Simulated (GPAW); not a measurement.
Computed results, one entry a study.

**Cs2SnBr6 (Fm-3m): one start, several treatments of the self-energy**

It takes space group Fm-3m (No. 225, cubic). Conventional cell: a = 10.986 Å, b = 10.986 Å, c = 10.986 Å, α = 90.00°, β = 90.00°, γ = 90.00°. Cs has 12 Br at 3.89 Å nearest. Sn has 6 Br at 2.63 Å nearest. Br has 1 Sn at 2.63 Å and 4 Cs at 3.89 Å nearest. Farther neighbours and most contacts between anions are not listed.

```
Cs Sn Br
1.0
     0.00000    5.49314    5.49314
     5.49314    0.00000    5.49314
     5.49314    5.49314    0.00000
Cs Sn Br
2 1 6
Direct
  0.75000 0.75000 0.75000
  0.25000 0.25000 0.25000
  0.00000 0.00000 0.00000
  0.23935 0.23935 0.76065
  0.76065 0.76065 0.23935
  0.76065 0.23935 0.23935
  0.23935 0.76065 0.23935
  0.23935 0.76065 0.76065
  0.76065 0.23935 0.76065
```

```
method                                  : DFT, LDA, plane waves, PAW (and 3 further levels or steps)
program                                 : GPAW 26.7.0
settings of one run                     : cutoff 450 eV, GPAW PAW setups 1.2.1 data release, 2×2×2 k-mesh, nbands 1533
notes                                   : The cell and positions are those that the Materials Project relaxed with its own functionals (PBE, PBE+U or r2SCAN), kept fixed. Limits: no spin-orbit coupling. Bands and cutoff are finite, so the gap is not at the basis limit. The miss can reach some tenths of an eV and take either sign; the mesh is an error of its own. The program warns of a poor linear fit in the extrapolation of some level, so the extrapolated values are rough. The 2×2×2 mesh is coarse for this cell, which bears on the long-range parts of exchange and screening.
G0W0, Godby-Needs plasmon pole          : 3.431 eV
one-shot HSE06                          : 2.485 eV
G0W0, extrapolated in the cutoff        : 3.491 eV
one-shot Hartree-Fock                   : 8.491 eV
G0W0, full frequency, Hilbert transform : 3.341 eV
known limits                            : not at the basis limit; no spin-orbit coupling; coarse k mesh
```

One-shot HSE06: −0.946 eV against G0W0, Godby-Needs plasmon pole. G0W0, extrapolated in the cutoff: +0.061 eV against G0W0, Godby-Needs plasmon pole, at other bands or cutoff, so not like for like.

Wall times in the study that this comes from, which may hold more runs than are used here (GPAW, Cs2SnBr6, 9 atoms, cutoff 450 eV), on shared hosts:

| run | level | k-mesh | bands | screening cutoff | frequencies | hardware | wall time |
| --- | --- | --- | --- | --- | --- | --- | --- |
| SCF | LDA | 4×4×4 | – | – | – | 4 MPI ranks of Intel Xeon 6975P-C (Granite Rapids) | 74 s |
| states at fixed density | LDA | 2×2×2 | 1533 | – | – | 3 MPI ranks of Intel Xeon 6975P-C (Granite Rapids) | 4.4 min |
| G0W0 | LDA | 2×2×2 | 708 | 96 eV | plasmon pole | 4 MPI ranks of Intel Xeon 6975P-C (Granite Rapids) | 4 min |
| hybrid levels | HSE06 on LDA | 2×2×2 | – | – | – | 4 MPI ranks of Intel Xeon 6975P-C (Granite Rapids) | 5.7 s |
| G0W0 | LDA | 2×2×2 | – | 160 eV | plasmon pole | 4 MPI ranks of Intel Xeon 6975P-C (Granite Rapids) | 49 min |
| hybrid levels | Hartree-Fock on LDA | 2×2×2 | – | – | – | 4 MPI ranks of Intel Xeon 6975P-C (Granite Rapids) | 5 s |
| G0W0 | LDA | 2×2×2 | 708 | 96 eV | full frequency | 4 MPI ranks of Intel Xeon 6975P-C (Granite Rapids) | 24 min |

Each time is that of one step. Some steps read the files of earlier runs, which need not all be listed here.

[Paths, hosts, dates, memory and timing lines, banners, echoed tables and standing remarks are left out of the program output.]

[Logs are printed without paths, hosts, clocks, repeated set-up lines and the standing remarks that a program may print on its own settings, such as how far it seeks lower states.]

[Runs of the session that timed out or met a known fault of the program may be left out.]

[Hosts, paths, dates, database ids (printed as entryN), source tags and the programs' standing remarks are cut or masked in the printed files.]
